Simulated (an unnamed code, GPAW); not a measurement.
# Dielectric function and optical constants of KS3Br (model structure), part 3 of 3

Aim: the dielectric function of KS3Br (model structure), and the optical constants that follow from it. The structure is a model built here, which may or may not match a known phase. It was built so: All Cl replaced by Br and O replaced by S in the R3m structure of KClO3. The cell is first relaxed with the unnamed code.

GPAW 26.7.0; DFT, LDA, plane-wave PAW (GPAW data sets), scalar-relativistic, RPA, optical limit.

So far. Step 3 (Ground state): There is a gap, 1.23 eV on this mesh (points off the mesh can give less), so no carriers' term is needed.

## (5) Dielectric function, RPA

Local fields let the induced charge screen the field inside the cell, which as a rule lowers ε, most along directions where the density is uneven.

This step: DFT, LDA, plane-wave PAW (GPAW data sets), scalar-relativistic, RPA, optical limit (GPAW 26.7.0).

Contents of df.py:

```python
from gpaw.response.df import DielectricFunction

df = DielectricFunction('full.gpw', frequencies={'type': 'nonlinear', 'domega0': 0.03, 'omega2': 8},
                        ecut=50,
                        eta=0.2,
                        nbands=62,
                        txt='df.txt')
for direction in ['x', 'z']:
    df.get_dielectric_function(xc='RPA', direction=direction, filename=f'df_{direction}.csv')
```

The run is started by

```bash
> OMP_NUM_THREADS=1 python df.py
```

Numbers of over 12 decimals in the logs are rounded to 6 here.

The log of the run:

```text
Using integrator: PointIntegrator
NonLinearFrequencyDescriptor(from 0.000 to 52.646 eV, 472 points)
Nonperiodic BCs:  [False False False]
Using integrator: PointIntegrator
NonLinearFrequencyDescriptor(from 0.000 to 52.646 eV, 472 points)
Nonperiodic BCs:  [False False False]

Calculating chi0 body with:
    Ground state adapter containing:
    Number of spins: 1
    Number of kpoints: 216
    Number of irreducible kpoints: 68
    Number of completely occupied states: 17
    Number of partially occupied states: 17

    Linear response parametrization:
    q_c: [0.0, 0.0, 0.0]
    Number of frequency points: 472
    Planewave cutoff: 50.0
    Number of bands: 62
    Number of planewaves: 99
    Broadening (eta): 0.2

Integrating chi0 body.

Symmetries of q_c:
    Direct symmetries (Uq -> q): 2
    Indirect symmetries (TUq -> q): 2
In total 4 allowed symmetries.

68 groups of equivalent kpoints. 68.518519% reduction.

Integral kind: spectral function

Calculating chi0 optical extensions with:
    Ground state adapter containing:
    Number of spins: 1
    Number of kpoints: 216
    Number of irreducible kpoints: 68
    Number of completely occupied states: 17
    Number of partially occupied states: 17

    Linear response parametrization:
    Number of frequency points: 472
    Planewave cutoff: 50.0
    Number of bands: 62
    Number of planewaves: 99
    Broadening (eta): 0.2
Integrating chi0 head and wings.

Symmetries of q_c:
    Direct symmetries (Uq -> q): 2
    Indirect symmetries (TUq -> q): 2
In total 4 allowed symmetries.

68 groups of equivalent kpoints. 68.518519% reduction.

Integral kind: spectral function wings
```

This step gave:

- electronic dielectric constant ε∞, mean over x, y and z (by symmetry where fewer were run): 4.952
- main peak of Im epsilon, first axis: 3.770 eV

Some rows of df_x.csv (energy; Re and Im without local fields; Re and Im with them):

```text
0.000000, 7.469778, -0.000000, 5.886388, -0.000000
0.555532, 7.612120, 0.109278, 5.999048, 0.086864
1.143969, 8.163912, 0.319745, 6.440825, 0.260457
1.768324, 9.286427, 1.203482, 7.317437, 1.019379
2.431988, 10.968189, 3.988114, 8.506735, 3.312326
3.138794, 8.052179, 5.970292, 5.944902, 4.753035
3.893091, 3.002990, 10.549910, 2.307065, 8.351595
4.699832, 0.338049, 4.202960, -1.138724, 3.293985
5.564682, 3.028437, 6.223363, 1.627408, 1.679150
6.494155, 1.385467, 4.711035, 2.094931, 2.908035
7.495775, -0.024821, 3.852448, 0.800636, 2.646542
8.578281, -0.383704, 3.124713, 0.923242, 2.070224
9.751884, -1.132883, 2.660957, 1.331428, 2.784800
11.028587, -0.556494, 1.636103, 0.348223, 2.119959
12.422601, -0.259928, 1.315528, 0.218483, 1.494165
13.950874, -0.018734, 0.907246, 0.316686, 1.284040
15.633783, 0.099639, 0.679349, 0.156746, 0.860706
17.496047, 0.535796, 0.517397, 0.492449, 0.619594
19.567954, 0.558702, 0.983551, 0.552564, 0.584716
```

Values under the direct gap are tails of Lorentzian lines. Im ε against photon energy; read off at these points:

| photon energy (eV) | E ∥ x | E ∥ z |
| --- | --- | --- |
| 0.00 | 0 | 0 |
| 0.50 | 0.0769 | 0.0168 |
| 1.00 | 0.198 | 0.0487 |
| 1.50 | 0.601 | 0.230 |
| 2.00 | 1.61 | 0.319 |
| 2.50 | 3.95 | 0.458 |
| 3.00 | 4.92 | 0.506 |
| 3.50 | 6.58 | 0.516 |
| 3.76 | 8.82 | 0.690 |
| 4.00 | 7.78 | 0.901 |
| 4.50 | 5.11 | 0.442 |
| 5.00 | 1.95 | 0.444 |
| 5.50 | 1.65 | 0.553 |
| 6.00 | 2.06 | 1.25 |
| 6.50 | 2.91 | 2.16 |
| 7.00 | 3.23 | 2.93 |
| 7.50 | 2.64 | 3.67 |
| 7.67 | 2.41 | 3.87 |
| 8.00 | 2.15 | 3.34 |
| 8.50 | 2.13 | 2.71 |
| 9.00 | 1.70 | 2.18 |
| 9.50 | 2.35 | 2.21 |
| 9.82 | 2.81 | 2.04 |
| 10.00 | 2.79 | 1.97 |
| 10.50 | 2.27 | 1.64 |
| 11.00 | 2.14 | 2.09 |
| 11.50 | 1.96 | 1.90 |
| 12.00 | 1.64 | 1.71 |
| 12.50 | 1.48 | 1.49 |
| 13.00 | 1.36 | 1.36 |
| 13.50 | 1.27 | 1.32 |
| 14.00 | 1.29 | 1.28 |
| 14.50 | 1.25 | 1.17 |
| 15.00 | 1.03 | 1.03 |
| 15.50 | 0.897 | 1.12 |
| 16.00 | 0.766 | 1.27 |
| 16.50 | 0.651 | 1.35 |
| 17.00 | 0.565 | 1.26 |
| 17.50 | 0.620 | 1.24 |
| 18.00 | 0.655 | 1.12 |
| 18.50 | 0.618 | 0.981 |
| 19.00 | 0.573 | 0.924 |
| 19.50 | 0.580 | 0.841 |
| 20.00 | 0.569 | 0.822 |
| 20.50 | 0.559 | 0.839 |
| 21.00 | 0.538 | 0.832 |

The Re ε by photon energy:

| photon energy (eV) | E ∥ x | E ∥ z |
| --- | --- | --- |
| 0.0 | 5.89 | 3.08 |
| 0.5 | 5.98 | 3.10 |
| 1.0 | 6.29 | 3.17 |
| 1.5 | 6.93 | 3.29 |
| 2.0 | 7.60 | 3.20 |
| 2.5 | 8.36 | 3.26 |
| 3.0 | 6.03 | 3.16 |
| 3.5 | 6.73 | 3.22 |
| 4.0 | 1.58 | 3.08 |
| 4.5 | -1.16 | 2.99 |
| 5.0 | 0.0556 | 3.37 |
| 5.5 | 1.47 | 3.81 |
| 6.0 | 2.19 | 4.42 |
| 6.5 | 2.09 | 4.09 |
| 7.0 | 1.49 | 3.72 |
| 7.5 | 0.800 | 3.17 |
| 8.0 | 0.930 | 1.64 |
| 8.5 | 0.946 | 1.14 |
| 9.0 | 1.22 | 1.35 |
| 9.5 | 1.68 | 1.09 |
| 10.0 | 0.867 | 1.05 |
| 10.5 | 0.465 | 1.19 |
| 11.0 | 0.362 | 1.25 |
| 11.5 | 0.249 | 0.880 |
| 12.0 | 0.158 | 0.677 |
| 12.5 | 0.217 | 0.740 |
| 13.0 | 0.278 | 0.697 |
| 13.5 | 0.299 | 0.726 |
| 14.0 | 0.306 | 0.751 |
| 14.5 | 0.189 | 0.698 |
| 15.0 | 0.119 | 0.856 |
| 15.5 | 0.157 | 0.955 |
| 16.0 | 0.212 | 0.932 |
| 16.5 | 0.266 | 0.796 |
| 17.0 | 0.408 | 0.617 |
| 17.5 | 0.493 | 0.581 |
| 18.0 | 0.517 | 0.478 |
| 18.5 | 0.470 | 0.412 |
| 19.0 | 0.513 | 0.473 |
| 19.5 | 0.554 | 0.482 |
| 20.0 | 0.542 | 0.532 |
| 20.5 | 0.558 | 0.530 |
| 21.0 | 0.557 | 0.472 |

Refractive index n and extinction k against photon energy:

| photon energy (eV) | n, E ∥ x | k, E ∥ x | n, E ∥ z | k, E ∥ z |
| --- | --- | --- | --- | --- |
| 0 | 2.43 | 0 | 1.76 | 0 |
| 1 | 2.51 | 0.0395 | 1.78 | 0.0137 |
| 2 | 2.77 | 0.290 | 1.79 | 0.0892 |
| 3 | 2.63 | 0.936 | 1.78 | 0.142 |
| 4 | 2.18 | 1.78 | 1.77 | 0.254 |
| 5 | 1.00 | 0.974 | 1.84 | 0.121 |
| 6 | 1.61 | 0.639 | 2.12 | 0.295 |
| 7 | 1.59 | 1.02 | 2.05 | 0.712 |
| 8 | 1.28 | 0.840 | 1.64 | 1.02 |
| 9 | 1.29 | 0.662 | 1.40 | 0.780 |
| 10 | 1.38 | 1.01 | 1.28 | 0.769 |
| 11 | 1.12 | 0.950 | 1.36 | 0.768 |
| 12 | 0.949 | 0.862 | 1.12 | 0.764 |
| 13 | 0.912 | 0.745 | 1.05 | 0.643 |
| 14 | 0.902 | 0.713 | 1.06 | 0.606 |
| 15 | 0.761 | 0.678 | 1.05 | 0.492 |
| 16 | 0.710 | 0.540 | 1.12 | 0.566 |
| 17 | 0.743 | 0.380 | 1.01 | 0.628 |
| 18 | 0.822 | 0.398 | 0.921 | 0.608 |
| 19 | 0.800 | 0.358 | 0.869 | 0.532 |
| 20 | 0.815 | 0.349 | 0.869 | 0.473 |
| 21 | 0.816 | 0.330 | 0.845 | 0.492 |

Table of reflectivity at normal incidence by photon energy; read off at these points:

| photon energy (eV) | E ∥ x (%) | E ∥ z (%) |
| --- | --- | --- |
| 0.00 | 17.3 | 7.53 |
| 0.50 | 17.6 | 7.61 |
| 1.00 | 18.5 | 7.89 |
| 1.50 | 20.3 | 8.44 |
| 2.00 | 22.5 | 8.13 |
| 2.50 | 26.7 | 8.51 |
| 3.00 | 25.1 | 8.18 |
| 3.50 | 29.4 | 8.40 |
| 4.00 | 34.4 | 8.54 |
| 4.50 | 37.2 | 7.41 |
| 4.56 | 37.5 | 7.59 |
| 5.00 | 19.2 | 8.92 |
| 5.50 | 8.41 | 10.7 |
| 6.00 | 10.8 | 13.7 |
| 6.50 | 15.3 | 14.8 |
| 7.00 | 17.9 | 16.5 |
| 7.15 | 18.6 | 16.2 |
| 7.50 | 17.0 | 18.7 |
| 7.67 | 15.5 | 19.6 |
| 8.00 | 13.3 | 18.1 |
| 8.50 | 13.1 | 15.9 |
| 9.00 | 9.18 | 12.1 |
| 9.50 | 12.5 | 13.0 |
| 10.00 | 17.5 | 11.6 |
| 10.17 | 18.4 | 10.9 |
| 10.50 | 16.9 | 8.83 |
| 11.00 | 16.9 | 11.7 |
| 11.18 | 16.8 | 12.6 |
| 11.50 | 17.1 | 11.8 |
| 12.00 | 16.4 | 11.8 |
| 12.50 | 14.8 | 9.73 |
| 13.00 | 13.3 | 8.99 |
| 13.50 | 12.6 | 8.49 |
| 14.00 | 12.5 | 8.05 |
| 14.50 | 14.1 | 7.55 |
| 14.77 | 14.9 | 6.19 |
| 15.00 | 14.5 | 5.52 |
| 15.50 | 13.3 | 5.73 |
| 16.00 | 11.7 | 6.96 |
| 16.50 | 10.0 | 8.28 |
| 17.00 | 6.62 | 8.93 |
| 17.50 | 5.57 | 9.09 |
| 18.00 | 5.47 | 9.27 |
| 18.50 | 5.89 | 9.14 |
| 19.00 | 4.98 | 7.94 |
| 19.50 | 4.50 | 7.24 |
| 20.00 | 4.58 | 6.48 |
| 20.50 | 4.31 | 6.62 |
| 21.00 | 4.18 | 7.30 |

The Im ε, E ∥ x has structure finer than the step of the table below, so its rows give means over 1 eV, whole bins alone (the curve runs from 0 to 21.1 eV). Peaks (eV: height): without local fields 3.7: 11.4, 5.7: 6.77; with local fields 3.8: 8.83, 7.0: 3.24, 9.8: 2.81.

Values under the direct gap are tails of Lorentzian lines. Table of Im ε, E ∥ x by photon energy; means over each step:

| photon energy (eV) | without local fields | with local fields |
| --- | --- | --- |
| 1 | 0.294 | 0.241 |
| 2 | 2.03 | 1.71 |
| 3 | 6.30 | 4.98 |
| 4 | 9.36 | 7.41 |
| 5 | 4.44 | 2.46 |
| 6 | 5.48 | 2.19 |
| 7 | 4.78 | 3.03 |
| 8 | 3.87 | 2.26 |
| 9 | 3.24 | 1.91 |
| 10 | 2.35 | 2.62 |
| 11 | 1.68 | 2.11 |
| 12 | 1.34 | 1.68 |
| 13 | 1.07 | 1.36 |
| 14 | 0.903 | 1.27 |
| 15 | 0.758 | 1.05 |
| 16 | 0.619 | 0.768 |
| 17 | 0.493 | 0.594 |
| 18 | 0.608 | 0.639 |
| 19 | 0.797 | 0.580 |
| 20 | 0.996 | 0.570 |

At chosen wavelengths:

| wavelength (nm) | n x | k x | R (%) x | 1/α x | n z | k z | R (%) z | 1/α z |
| --- | --- | --- | --- | --- | --- | --- | --- | --- |
| 633 | 2.76 | 0.271 | 22.4 | 186 nm | 1.79 | 0.088 | 8.1 | 574 nm |
| 532 | 2.91 | 0.431 | 24.8 | 98 nm | 1.81 | 0.099 | 8.4 | 427 nm |
| 450 | 2.76 | 0.903 | 26.2 | 40 nm | 1.78 | 0.142 | 8.1 | 253 nm |
| 405 | 2.61 | 0.930 | 24.9 | 35 nm | 1.78 | 0.145 | 8.2 | 223 nm |
| 308 | 2.15 | 1.783 | 34.4 | 14 nm | 1.76 | 0.254 | 8.4 | 97 nm |
| 248 | 1.00 | 0.975 | 19.2 | 20 nm | 1.84 | 0.121 | 8.9 | 163 nm |
| 193 | 1.70 | 0.842 | 15.0 | 18 nm | 2.09 | 0.499 | 14.7 | 31 nm |

Below the direct gap, k and the depth come from the tails of the Lorentzian lines, not from transitions.

Rows near the edge hang on the gap, which this functional as a rule makes too small, and phonon-assisted absorption is left out.

## (6) Summary of results

```yaml
electronic_dielectric_constant_eps_infinity_mean_over_x_y_and_z_by_symmetry_where_fewer_were_run_rpa: 4.95
main_peak_of_im_epsilon_first_axis: 3.77 eV
```

At this level (LDA, RPA) KS3Br has a mean ε∞ = 4.95 and n = 2.48 at 1550 nm (E ∥ x), and Im ε peaks at 3.8 eV (E ∥ x). The cell shrank by 19.1 % in volume. On the mesh the gap is 1.23 eV and the least direct gap 1.34 eV, so on this mesh the band edges lie at different points. Local fields change the static value along x from 7.47 to 5.89 (-21 %). Distinct maxima of Im ε, read by a parabola through the highest points, lie at 3.77 eV (8.8), 7.04 eV (3.2) and 9.84 eV (2.8) for E ∥ x. The static values by axis are 5.89 (x), 3.08 (z). Excitons and phonon-assisted transitions are missing; LDA gaps are as a rule too small, which pulls the onset down and ε∞ up. The sum runs over mesh points, so small or evenly spaced maxima can still be ripples of the mesh. The curves end at 21 eV, about where the summed bands run out. Besides steps told in other documents, this task had 1 run with a known fault of program or setting; those not told in a step above aren't shown.

[Machine, clock and banner lines and Python warnings are left out of the logs.]

[Logs are printed without paths, hosts, clocks, repeated set-up lines and the standing remarks that a program may print on its own settings, such as how far it seeks lower states.]

[Hosts, paths, dates, database ids (printed as entryN), source tags and the programs' standing remarks are cut or masked in the printed files.]
